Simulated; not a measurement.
## LuBi (Fm-3m): vibrational entropy S against temperature, fitted and tested on a withheld row

System: LuBi (Fm-3m), 1 Lu and 1 Bi in the cell. Cell as run: a = 4.337, b = 4.337, c = 4.337 Å, angles 60.0, 60.0, 60.0°, 2 atoms. From the study “LuBi (Fm-3m): phonons and vibrational spectra”.

Method: DFT PBEsol, scalar-relativistic, plane waves, PAW; PAW set soft_1. Settings shared by all rows: cutoff 420 eV, 12×12×12 k-mesh, 4×4×4 q-mesh, Methfessel-Paxton occupations, smearing width 0.2 eV, PAW set soft 1. The program's warnings: eigensolver not converged. Spin-orbit coupling is left out, which can matter for the heavy elements here. A phonon run warned that its eigensolver left some bands unconverged in a pass. These are harmonic frequencies at zero temperature: anharmonic shifts, linewidths and thermal expansion are left out.

Harmonic thermodynamic functions per atom, from the density of states. Interpolated from a 4×4×4 q mesh.

The table, with one value held back:

| temperature (K) | vibrational entropy S (J/mol-atom/K) |
| --- | --- |
| 0 | 0.00 |
| 50 | 9.86 |
| 100 | 22.85 |
| 200 | 38.84 |
| 300 | 48.69 |
| 400 | 55.78 |
| 500 | ? |
| 600 | 65.83 |
| 700 | 69.66 |
| 800 | 72.98 |
| 900 | 75.91 |
| 1000 | 78.54 |

Q: Choose a law, fit it, and give the withheld vibrational entropy S (temperature = 500 K).

**Law.** At high temperature the harmonic entropy is S = 3R [ln(T/θ₀) + 1] + b/T², with kθ₀ the geometric mean of ħω, so S − 3R ln T is a straight line in 1/T² (3R = 24.943 J/(mol K), T in K). Only rows from 300 K up are used. In symbols, S − 3R ln T = c0 + c1 (10⁴/T²), with vibrational entropy S in J/mol-atom/K.

**Fit.** Least squares on 7 rows: the means are 0.0371096 for 10⁴/T² and -93.7159 for S − 3R ln T; the sums about the means are Sxx = 0.00829651 and Sxy = 0.015177. So c1 = Sxy/Sxx = 1.8293 and c0 = -93.7159 − c1 × 0.0371096 = -93.7838.

```csv
temperature (K),10⁴/T²,S − 3R ln T,computed,fit,computed − fit
300,0.11111,-93.5817,48.69,48.691,-0.001
400,0.0625,-93.6675,55.78,55.778,0.002
600,0.027778,-93.7312,65.83,65.828,0.002
700,0.020408,-93.7462,69.66,69.660,0.000
800,0.015625,-93.7569,72.98,72.982,-0.002
900,0.012346,-93.7649,75.91,75.914,-0.004
1000,0.01,-93.7629,78.54,78.537,0.003
```

The intercept is 3R (1 − ln θ₀), so θ₀ = exp(1 − c0/3R) = 117 K, or 81.1 cm⁻¹.

**Prediction.** At temperature = 500 K, 10⁴/T² = 0.04, the fit gives S − 3R ln T = -93.7106, so the law predicts 61.303 J/mol-atom/K. The computed value is 61.30 J/mol-atom/K, within one unit of its last digit of the prediction. The row lies between fitted rows, so this is an interpolation.

Measured cost: 9.5 min on 4 threads of Arm Neoverse V1, shared host (DFPT phonons, PBEsol, LuBi, 2 atoms, k-mesh 12×12×12, cutoff 420 eV, q-mesh 4×4×4).

[Logs are printed without paths, hosts, clocks, repeated set-up lines and the standing remarks that a program may print on its own settings, such as how far it seeks lower states.]

[Hosts, paths, dates, database ids (printed as entryN), source tags and the programs' standing remarks are cut or masked in the printed files.]
